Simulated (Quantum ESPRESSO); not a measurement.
## NaF (Villiaumite): electronic free energy of the static lattice less the lowest against volume, fitted and tested on a withheld row

System: NaF (Villiaumite), 1 Na and 1 F in the cell, space group Fm-3m. From the study “NaF (Villiaumite): a mode Grüneisen parameter, worked out”.

Method: DFT LDA, scalar-relativistic, plane waves, PseudoDojo norm-conserving pseudopotentials (Quantum ESPRESSO 7.5). Settings shared by all rows: cutoff 97 Ry, 8×8×8 k-mesh, fixed occupations, SCF threshold 1.00e-12 Ry.

Each row is one run; the cell is scaled evenly and the fractional positions agree within 0.0002.

Results; the value marked ? is withheld (times on 4 MPI ranks of Arm Neoverse V1, shared host):

```csv
volume (Å³/atom),electronic free energy of the static lattice less the lowest (meV/atom),time
10.722,8.909,3.9 s
11.065,?,3.9 s
11.407,0.000,4.1 s
11.749,1.825,4.2 s
12.091,6.973,4.2 s
```

Choose a law, fit it, and give the withheld electronic free energy of the static lattice less the lowest (volume = 11.065 Å³/atom).

**Law.** Energy against volume follows the Birch–Murnaghan form, which is a polynomial in the Eulerian strain: second order (which fixes B′ at 4), a parabola in t = (V/11.407)^(−2/3) − 1. In symbols, E = c0 + c1 t + c2 t², with electronic free energy of the static lattice less the lowest in meV/atom.

**Fit.** Least squares on 4 rows gives c0 = 0.015015, c1 = 4.00938 and c2 = 4909.62.

```csv
volume (Å³/atom),t,computed,fit,computed − fit
10.722,0.04215,8.909,8.9067,0.0023
11.407,0,0.000,0.0150,-0.0150
11.749,-0.019501,1.825,1.8040,0.0210
12.091,-0.038079,6.973,6.9813,-0.0083
```

The slope vanishes at t = -4.08e-4, so the minimum lies at V = 11.407 × (1 + t)^(−3/2) = 11.41 Å³/atom. There B = V d²E/dV² = (4/9)(1 + t)² (d²E/dt²) / V = 61.2 GPa.

**Prediction.** At volume = 11.065 Å³/atom, t = 0.020501, so the law predicts 2.1606 meV/atom. The computed value is 2.117 meV/atom, 0.0436 below the prediction. The row lies between fitted rows, so this is an interpolation.

[Host names and launcher messages were left out of these logs when they were recorded.]

[Logs are printed without paths, hosts, clocks, repeated set-up lines and the standing remarks that a program may print on its own settings, such as how far it seeks lower states.]

[Hosts, paths, dates, database ids (printed as entryN), source tags and the programs' standing remarks are cut or masked in the printed files.]
